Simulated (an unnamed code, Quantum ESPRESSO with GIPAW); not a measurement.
# BN: working out the 11B quadrupolar coupling

A plane-wave PAW calculation (PBEsol, the unnamed code) gives this electric field gradient, in 10²¹ V/m² and Cartesian axes, at one B site of BN (atom 2; BN3; site symmetry 3m):

```
     -1.4330        0.0000        0.0000
      0.0000       -1.4330        0.0000
      0.0000        0.0000        2.8659
```

11B has spin 3/2, Q = 0.04059 barn and |γ|/2π = 13.6630 MHz/T. The cell is the R3m form of a database entry, static and at 0 K. 

**Task.** Find C_Q, η_Q and ν_Q, and the shift and width of the central transition under fast MAS at 14.1 T and 18.8 T.

1. The tensor is symmetric and traceless. Its eigenvalues, ordered by size, are V_xx = -1.4330, V_yy = -1.4330 and V_zz = 2.8659.

2. η_Q = (V_xx − V_yy)/V_zz = 0.000.

3. C_Q = eQV_zz/h. One unit of 10²¹ V/m² with one barn gives 24.18 MHz, so C_Q = 24.18 × 0.04059 × 2.8659 = 2.813 MHz. A spectrum shows its size, not its sign.

4. ν_Q = 3C_Q/[2I(2I−1)] = 1.406 MHz in size, and P_Q = |C_Q|√(1 + η²/3) = 2.813 MHz.

5. The resonances lie at ν0 = 192.65 and 256.86 MHz, so ν_Q/ν0 is 0.007 at most and second order holds. The centre of gravity moves by δ_Q = −(3/40)(P_Q/ν0)² F × 10⁶ ppm, with F = [I(I+1) − 3/4]/[I²(2I−1)²] = 0.3333: -5.33 ppm at 14.1 T and -3.00 ppm at 18.8 T.

6. Summing the second-order term over orientations gives a full width of 11.4 ppm (2.2 kHz) and 6.42 ppm (1.6 kHz). In ppm both fall as 1/B²: (14.1/18.8)² = 0.562. The spinning rate must pass the static width for this shape to show cleanly.

The run (unnamed code, SCF and fields at the nuclei, PBEsol, BN, 2 atoms, k-mesh 8×8×8, cutoff 420 eV) took 1 s on 4 threads of Arm Neoverse V1, shared host.

[Banner, clock, file and message-heading lines were taken out of the pw.x and gipaw.x logs.]

[Logs are printed without paths, hosts, clocks, repeated set-up lines and the standing remarks that a program may print on its own settings, such as how far it seeks lower states.]

[Hosts, paths, dates, database ids (printed as entryN), source tags and the programs' standing remarks are cut or masked in the printed files.]

[This study's Quantum ESPRESSO runs used a patched development version (8.0dev).]
